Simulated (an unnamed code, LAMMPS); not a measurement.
**Relaxing glassy 61Al2O3-39P2O5 (mol %) (104 atoms)**

Wanted: the relaxed structure of glassy 61Al2O3-39P2O5 (mol %) (104 atoms) and its electronic structure.

Main program and level: unnamed code; Kohn-Sham DFT, PBE, PAW (set soft_2), plane waves.

### 1. Set-up

The cell holds 104 atoms: 22 Al, 14 P and 68 O. Cell: a = 10.807 Å, b = 10.807 Å, c = 10.807 Å, α = 90.0°, β = 90.0°, γ = 90.0°. 104 atoms (22 Al, 14 P, 68 O) placed at random at 2.66 g/cm³, melted at 4000 K for 10 ps at fixed volume with the Morse and Coulomb pair potential with partial charges (Pedone, Malavasi, Menziani, Cormack and Segre, J. Phys. Chem. B 110, 11780 (2006)). Quenched from 4000 K to 300 K at 50 K/ps and fixed volume, held 10 ps at zero pressure.

Before any run, some limits are plain. The quench rate of 50 K/ps is many orders above laboratory rates, so the cell is likely richer in defects and strain than a real sample. The network of bonds at the start is that of the classical potential that made the cell. The Brillouin zone is sampled at Γ only, in a cell whose shortest periodic width is 11 Å.

### 2. How the cell was made

A classical potential makes the cell.

This step: classical MD, Morse and Coulomb pair potential with partial charges (Pedone, Malavasi, Menziani, Cormack and Segre, J. Phys. Chem. B 110, 11780 (2006)) (LAMMPS 22 Jul 2025 - Update 4).

Contents of in.lmp:

```
# melt-quench of Al22P14O68
units metal
atom_style charge
boundary p p p
region box block 0 10.9653 0 10.9653 0 10.9653
create_box 3 box
mass 1 26.9815   # Al
mass 2 30.9738   # P
mass 3 15.9990   # O
create_atoms 1 random 22 624617 NULL overlap 1.5 maxtry 2000
create_atoms 2 random 14 624624 NULL overlap 1.5 maxtry 2000
create_atoms 3 random 68 624631 NULL overlap 1.5 maxtry 2000
pair_style hybrid/overlay pedone 5.5 coul/long 8.0
pair_coeff * * coul/long
pair_coeff 1 3 pedone 0.361581 1.900442 2.164818 0.9   # Al-O
pair_coeff 2 3 pedone 0.831326 2.585833 1.800790 1   # P-O
pair_coeff 3 3 pedone 0.042395 1.379316 3.618701 22   # O-O
set type 1 charge 1.8
set type 2 charge 3
set type 3 charge -1.2
kspace_style pppm 1.0e-4
neigh_modify delay 0 every 1 check yes
thermo_style custom step time temp pe press density
thermo_modify norm yes
timestep 0.002
thermo 100
min_style cg
minimize 1e-4 1e-4 200 2000
reset_timestep 0
velocity all create 4000 624618 mom yes dist gaussian
fix lim all nve/limit 0.05
fix lan all langevin 4000 4000 0.2 624619 zero yes
thermo 500
run 1000 post no
# [... 7 lines left out ...]
fix md all nvt temp 4000 300 0.2
run 37000 post no
unfix md
thermo 1666
fix md all npt temp 300 300 0.2 iso 0 0 2
run 5000 post no
unfix md
write_dump all custom glass.dump id type xs ys zs modify sort id
```

Command:

```sh
> lmp -in in.lmp -log none -nocite
```

Numbers of over 12 decimals in the logs are rounded to 6 here.

Log:

```text
LAMMPS (22 Jul 2025 - Update 4)
Created orthogonal box = (0 0 0) to (10.9653 10.9653 10.9653)
Created 22 atoms
Created 14 atoms
Created 68 atoms
PPPM initialization ...
  G vector (1/distance) = 0.38173902
  grid = 12 12 12
  estimated relative force accuracy = 7.0637898e-05
   Step          Time           Temp          PotEng         Press         Density
         0   0              0              1.5755064      929134.56      2.6639763
        85   0.17           0             -17.715493     -17369.001      2.6639763
Minimization stats:
  Stopping criterion = energy tolerance
  Energy initial, next-to-last, final =
      1.57550636512269  -17.7141043560254   -17.715493021119
  Force two-norm initial, final = 407.64197 3.9469858
  Iterations, force evaluations = 85 113
   Step          Time           Temp          PotEng         Press         Density
         0   0              4000          -17.715493      25774.899      2.6639763
       500   1              2055.7323     -17.615767     -11992.471      2.6639763
      1000   2              1779.36       -17.614867      25543.101      2.6639763
   Step          Time           Temp          PotEng         Press         Density
      1000   2              1779.36       -17.614867      25543.101      2.6639763
      1666   3.332          4587.552      -17.263255      69049.906      2.6639763
      2499   4.998          3363.0398     -17.271374      38543.139      2.6639763
      3332   6.664          4230.3515     -17.295296      17095.346      2.6639763
      4165   8.33           3885.724      -17.423321      1939.2984      2.6639763
      4998   9.996          3670.1939     -17.250929      32284.154      2.6639763
      5831   11.662         3542.6975     -17.305285     -29467.191      2.6639763
[... 1 line left out ...]
   Step          Time           Temp          PotEng         Press         Density
[... 12 lines left out ...]
   Step          Time           Temp          PotEng         Press         Density
[... 1 line left out ...]
     43316   86.632         362.83104     -17.98214      -8546.3664      2.7262387
     44982   89.964         319.35832     -17.984511     -1038.0019      2.7781148
     46648   93.296         283.46602     -17.99034       5430.6372      2.7798335
     48000   96             321.66573     -17.984609     -5761.5704      2.7829045
```

### 3. Single point at the start

A single point comes first, to see the forces before anything moves.

Contents of input.yaml:

```yaml
crystal:
  lattice:
    - [10.80682, 0.0, 0.0]
    - [0.0, 10.80682, 0.0]
    - [0.0, 0.0, 10.80682]
  atoms:
    - { symbol: Al, position: [0.1666, 0.14787, 0.24229] }
    - { symbol: Al, position: [0.87928, 0.98925, 0.90526] }
    - { symbol: Al, position: [0.55401, 0.47186, 0.00779] }
    - { symbol: Al, position: [0.96797, 0.77766, 0.11205] }
    - { symbol: Al, position: [0.35962, 0.897, 0.83688] }
    - { symbol: Al, position: [0.43703, 0.17078, 0.84214] }
    - { symbol: Al, position: [0.45301, 0.8343, 0.44385] }
    - { symbol: Al, position: [0.64194, 0.99588, 0.48515] }
    - { symbol: Al, position: [0.4656, 0.52463, 0.46776] }
    - { symbol: Al, position: [0.9393, 0.03565, 0.37523] }
    - { symbol: Al, position: [0.89202, 0.26683, 0.22994] }
    - { symbol: Al, position: [0.08491, 0.13533, 0.58501] }
    - { symbol: Al, position: [0.01673, 0.77736, 0.67908] }
    - { symbol: Al, position: [0.63311, 0.80222, 0.81955] }
    - { symbol: Al, position: [0.8447, 0.9988, 0.65688] }
    - { symbol: Al, position: [0.7444, 0.74511, 0.5742] }
    - { symbol: Al, position: [0.52733, 0.77057, 0.07995] }
    - { symbol: Al, position: [0.36461, 0.04478, 0.59215] }
    - { symbol: Al, position: [0.88054, 0.44758, 0.70646] }
    - { symbol: Al, position: [0.91088, 0.51013, 0.14578] }
    - { symbol: Al, position: [0.33244, 0.582, 0.08484] }
    - { symbol: Al, position: [0.72063, 0.86928, 0.25813] }
    - { symbol: P, position: [0.23969, 0.65522, 0.80864] }
    - { symbol: P, position: [0.16419, 0.85094, 0.44116] }
    - { symbol: P, position: [0.6004, 0.25212, 0.20384] }
    - { symbol: P, position: [0.0347, 0.3922, 0.45971] }
    - { symbol: P, position: [0.39076, 0.25505, 0.40506] }
    - { symbol: P, position: [0.69418, 0.2278, 0.66766] }
    - { symbol: P, position: [0.80071, 0.6088, 0.93162] }
    - { symbol: P, position: [0.24681, 0.89306, 0.09252] }
    - { symbol: P, position: [0.41941, 0.43685, 0.74613] }
    - { symbol: P, position: [0.15504, 0.59135, 0.301] }
    - { symbol: P, position: [0.68647, 0.60855, 0.31379] }
    - { symbol: P, position: [0.25284, 0.30004, 0.02183] }
    - { symbol: P, position: [0.02473, 0.24116, 0.85217] }
    - { symbol: P, position: [0.62549, 0.03159, 0.03189] }
    - { symbol: O, position: [0.59054, 0.51236, 0.35407] }
    - { symbol: O, position: [0.28701, 0.17906, 0.34486] }
    - { symbol: O, position: [0.94049, 0.87657, 0.99223] }
    - { symbol: O, position: [0.49765, 0.82494, 0.90952] }
    - { symbol: O, position: [0.48166, 0.61161, 0.06303] }
    - { symbol: O, position: [0.30791, 0.76894, 0.75752] }
    - { symbol: O, position: [0.71309, 0.71777, 0.92476] }
    - { symbol: O, position: [0.13538, 0.81294, 0.12236] }
    - { symbol: O, position: [0.06087, 0.92324, 0.38527] }
    - { symbol: O, position: [0.49997, 0.45258, 0.86187] }
    - { symbol: O, position: [0.99654, 0.13601, 0.26233] }
    - { symbol: O, position: [0.74084, 0.92526, 0.80068] }
    - { symbol: O, position: [0.9412, 0.36469, 0.35971] }
    - { symbol: O, position: [0.22767, 0.01284, 0.1635] }
    - { symbol: O, position: [0.15664, 0.72296, 0.36048] }
    - { symbol: O, position: [0.2627, 0.91491, 0.95415] }
    - { symbol: O, position: [0.27837, 0.57077, 0.23375] }
    - { symbol: O, position: [0.44135, 0.6706, 0.46205] }
    - { symbol: O, position: [0.04815, 0.57392, 0.21283] }
    - { symbol: O, position: [0.9623, 0.91766, 0.73284] }
    - { symbol: O, position: [0.4153, 0.18341, 0.52178] }
    - { symbol: O, position: [0.57567, 0.90599, 0.35751] }
    - { symbol: O, position: [0.90787, 0.62229, 0.02322] }
    - { symbol: O, position: [0.85376, 0.80322, 0.21782] }
    - { symbol: O, position: [0.36718, 0.04187, 0.7623] }
    - { symbol: O, position: [0.12013, 0.49926, 0.40421] }
    - { symbol: O, position: [0.56136, 0.35064, 0.11703] }
    - { symbol: O, position: [0.2029, 0.03503, 0.56438] }
    - { symbol: O, position: [0.93851, 0.34439, 0.82016] }
    - { symbol: O, position: [0.80708, 0.14734, 0.72367] }
    - { symbol: O, position: [0.71495, 0.5121, 0.99288] }
    - { symbol: O, position: [0.79095, 0.00944, 0.33057] }
    - { symbol: O, position: [0.79128, 0.55012, 0.24022] }
    - { symbol: O, position: [0.92161, 0.35912, 0.10375] }
    - { symbol: O, position: [0.72192, 0.68007, 0.42901] }
    - { symbol: O, position: [0.37328, 0.39143, 0.4241] }
    - { symbol: O, position: [0.48246, 0.46214, 0.62238] }
    - { symbol: O, position: [0.50089, 0.24742, 0.31018] }
    - { symbol: O, position: [0.12569, 0.80153, 0.56882] }
    - { symbol: O, position: [0.35856, 0.21655, 0.98975] }
    - { symbol: O, position: [0.10821, 0.66351, 0.76519] }
    - { symbol: O, position: [0.25504, 0.64675, 0.94957] }
    [... 20 atom lines left out ...]
    - { symbol: O, position: [0.7473, 0.35732, 0.64764] }
    - { symbol: O, position: [0.89002, 0.71328, 0.61543] }
    - { symbol: O, position: [0.58753, 0.22539, 0.75557] }
    - { symbol: O, position: [0.36498, 0.82463, 0.13082] }
    - { symbol: O, position: [0.59363, 0.12958, 0.13456] }
    - { symbol: O, position: [0.14348, 0.29143, 0.92791] }
kpoints:
  mp_grid: { grid: [1, 1, 1] }
hamiltonian:
  xc: pbe
scf:
  occupations: { method: fixed }
output:
  forces: true
```

Command:

```sh
> dft run input.yaml --threads 4 --pin off --max-ram 8192MiB --backend cpu --events-out ev --progress --plain --runs-dir out
```

Log:

```text
Engine: dft, x86_64-unknown-linux-gnu
Pseudopotentials: kind: paw
Pseudopotential: Al, paw, valence charge 3, recommended cutoff 420 eV (normal), Al.paw
Pseudopotential: P, paw, valence charge 5, recommended cutoff 420 eV (normal), P.paw
Pseudopotential: O, paw, valence charge 6, recommended cutoff 420 eV (normal), O.paw
[... 5 lines on functional and potentials left out ...]
Crystal: 104 atoms, lattice volume = 1262.100 Å³
Basis set: ecut = 420 eV, 24837 PW (Γ), exchange–correlation on 150×150×150 points (8 copies of the dense FFT grid, shifted against one another)
Bands: 376, of which v1, the nominal top of the filled ones, is band 272 counted from 1 (271 counted from 0)
Symmetry: 1 space group operations
Space group: P1 (ITA 1), of the structure as read, at distance tolerance 1.1e-4 Å
k-points: 1
[... 7 lines on functional and potentials left out ...]
Initial density: superposition of atomic densities (neutral atoms: chi_scale 0, normalization atom), corrected by the library's trained network
Initial wavefunctions: pseudopotential atomic-orbital guess
Functional: x = pbe(κ = 0.804, μ = 0.219515), c = pbe(β = 0.066725)
SCF iter   1: F=—  HF=-61076.202619 eV  |F-HF|=—  |Δ(HF+E_count)|=         —  Δρ=3.59e-3  dr2=2.91e-1  ethr=1.77e-3  ⟨swp⟩=7.0  Hψ=1377  notcnv=0  defer=101
preconditioner: auto → Resta (q_TF=auto, 2.371 Å⁻¹)  ε∞=3.2  [insulator: Δε(μ)=2.989 eV  Ē_g=16.514 eV  n_scr=256 (ndim 8)  ℏωp=24.4 eV  f_vac=0.111  ε∞_Penn≈3.2]
SCF iter   2: F=—  HF=-61076.154801 eV  |F-HF|=—  |Δ(HF+E_count)|=   4.78e-2  Δρ=1.98e-3  dr2=6.52e-2  ethr=5.35e-5  ⟨swp⟩=3.0  Hψ=655  notcnv=0  defer=102
SCF iter   3: F=—  HF=-61076.146074 eV  |F-HF|=—  |Δ(HF+E_count)|=   8.73e-3  Δρ=8.24e-4  dr2=1.95e-2  ethr=1.20e-5  ⟨swp⟩=4.0  Hψ=491  notcnv=0  defer=81
automatic band count: iteration 3 solves 355 bands in place of 376: the levels show a gap, and the empty bands left out lie too high to hold charge; the band table lists the bands solved (type scf.n_extra_bands for more)
SCF iter   4: F=—  HF=-61076.141543 eV  |F-HF|=—  |Δ(HF+E_count)|=   4.53e-3  Δρ=3.34e-4  dr2=1.38e-3  ethr=3.58e-6  ⟨swp⟩=4.0  Hψ=549  notcnv=0  defer=81
SCF iter   5: F=—  HF=-61076.141518 eV  |F-HF|=—  |Δ(HF+E_count)|=   2.52e-5  Δρ=1.85e-4  dr2=3.41e-4  ethr=2.54e-7  ⟨swp⟩=3.0  Hψ=642  notcnv=0  defer=81
SCF iter   6: F=—  HF=-61076.141524 eV  |F-HF|=—  |Δ(HF+E_count)|=   5.33e-6  Δρ=4.50e-5  dr2=2.10e-5  ethr=6.27e-8  ⟨swp⟩=3.0  Hψ=494  notcnv=0  defer=81
SCF iter   7: F=—  HF=-61076.140100 eV  |F-HF|=—  |Δ(HF+E_count)|=   1.42e-3  Δρ=1.86e-5  dr2=3.86e-6  ethr=3.86e-9  ⟨swp⟩=3.0  Hψ=789  notcnv=0  defer=81
SCF iter   8: F=—  HF=-61076.140102 eV  |F-HF|=—  |Δ(HF+E_count)|=   2.07e-6  Δρ=8.95e-6  dr2=7.83e-7  ethr=7.10e-10  ⟨swp⟩=2.0  Hψ=503  notcnv=0  defer=81
SCF iter   9: F=-61076.140102 eV  HF=-61076.140102 eV  |F-HF|=3.46e-8  |Δ(HF+E_count)|=   2.67e-7  Δρ=2.37e-6  dr2=6.24e-8  ethr=1.84e-11  ⟨swp⟩=5.0  Hψ=1398  notcnv=0
SCF 1 converged in 9 iterations: F = -61076.140102 eV  dr2 = 6.24e-8
  greatest PAW one-centre occupation: 0.872 electrons in one spin orbital (limit 2), on the O atom at site 95 (counted from 0), in its partial waves of l = 0
SCF converged after 9 iterations
Free energy (F): -61076.140102 eV
Harris-Foulkes:  -61076.140102 eV  (|F-HF|=3.46e-8)
Internal energy: -61076.140102 eV  (E = F + TS)
E sigma→0 (E₀):  -61076.140102 eV
Fermi energy:    5.557891 eV
--- Per-component energies (eV) ---
  E_band       = -2051.683520
  E_kinetic    = 13812.076232
  E_local      = -34394.280017  (includes V_loc(G=0)·N_el)
  E_nonlocal   = 3914.246624
  E_hartree    = 12640.594080
  E_xc         = -6818.671946
  E_vxc        = -7976.503295  (∫ρ·V_xc dr)
  E_paw        = -29064.874376  (= ΣΔE_a)
  E_vpaw       = -2688.590779  (= ΣTr[D̂ρ^β])
  E_aug_tail   = 0.173395  (compensation charges beyond the density's cutoff)
  E_ewald      = -21165.404095
  E_smearing   = -0.000000  (= −TS)
  E_closure    = -0.000000  (closes the sum)
  Σ components = -61076.140102   (vs F -61076.140102, Δ=0.00e0)
--- Forces (eV/Å), atoms counted from 1 ---
  atom   1  Al    -0.21366292    -2.86608035     0.25536017
  atom   2  Al    -1.35689078    -1.20815968    -1.51874118
  atom   3  Al     2.20148535     0.75213521     0.16835266
  atom   4  Al     0.18560788     2.37872716    -1.43595677
  atom   5  Al     2.38198942    -0.33888756     0.17697132
  atom   6  Al     1.13411316     0.36330733    -0.42783248
  atom   7  Al     1.50756356    -2.04489793     0.42596689
  atom   8  Al    -1.20692560     1.69481104    -1.22837194
  atom   9  Al     1.30213258    -2.34271754     0.21263892
  atom  10  Al    -0.76468565    -1.23942847     1.53496874
  atom  11  Al     0.20699174     0.03382159     0.28433131
  atom  12  Al    -0.19508586     0.17073828     0.31016642
  atom  13  Al    -1.06167771     0.32779189     0.80514050
  atom  14  Al     0.91065993     2.14435791    -2.51650380
[...]
atom 103  O     -1.40195716    -0.47812854     1.56369859
  atom 104  O     -0.63061963     0.80008024    -0.82679956
  max |Σ_I F_I| component: 1.88e-4 eV/Å
```

Run time: 5.3 s. Hardware: 4 threads of Intel Xeon 6975P-C (Granite Rapids), shared host; peak memory 1.5 GiB; 20 s of CPU time.

In the SCF lines HF is the Harris–Foulkes energy and dr2 the Hartree energy of the density residual, in eV; the loop may stop once dr2 is under the threshold and the program's other checks hold. Hψ counts applications of the Hamiltonian.

Numbers from this run:

```yaml
free_energy: -61076.1401 eV
free_energy_per_atom: -587.2706 eV/atom
scf_cycles: 9
r_m_s_force_component: 1.182 eV/Å
longest_force: 4.797 eV/Å
fermi_energy: 5.558 eV
```

The r.m.s. force component of 1.2 eV/Å sets the starting point.

Neighbours are counted within 2.48 Å (O-Al), 2.02 Å (O-P).

Length of the force by element and coordination:

```
element  coordination  atoms  mean length of the force (eV/Å)  spread  least  most
     Al           all     22                             2.01   0.881  0.353  3.82
     Al             4     16                             2.07   0.976  0.353  3.82
     Al             5      6                             1.84   0.517   1.25  2.42
      O           all     68                             1.71   0.684  0.520  4.17
      O             2     54                             1.74   0.713  0.520  4.17
      O             3     14                             1.61   0.546  0.628  2.32
      P           all     14                             2.36    1.22  0.482  4.80
```

(Part 1 of 3 ends here.)

[Logs are printed without paths, hosts, clocks, repeated set-up lines and the standing remarks that a program may print on its own settings, such as how far it seeks lower states.]

[Hosts, paths, dates, database ids (printed as entryN), source tags and the programs' standing remarks are cut or masked in the printed files.]
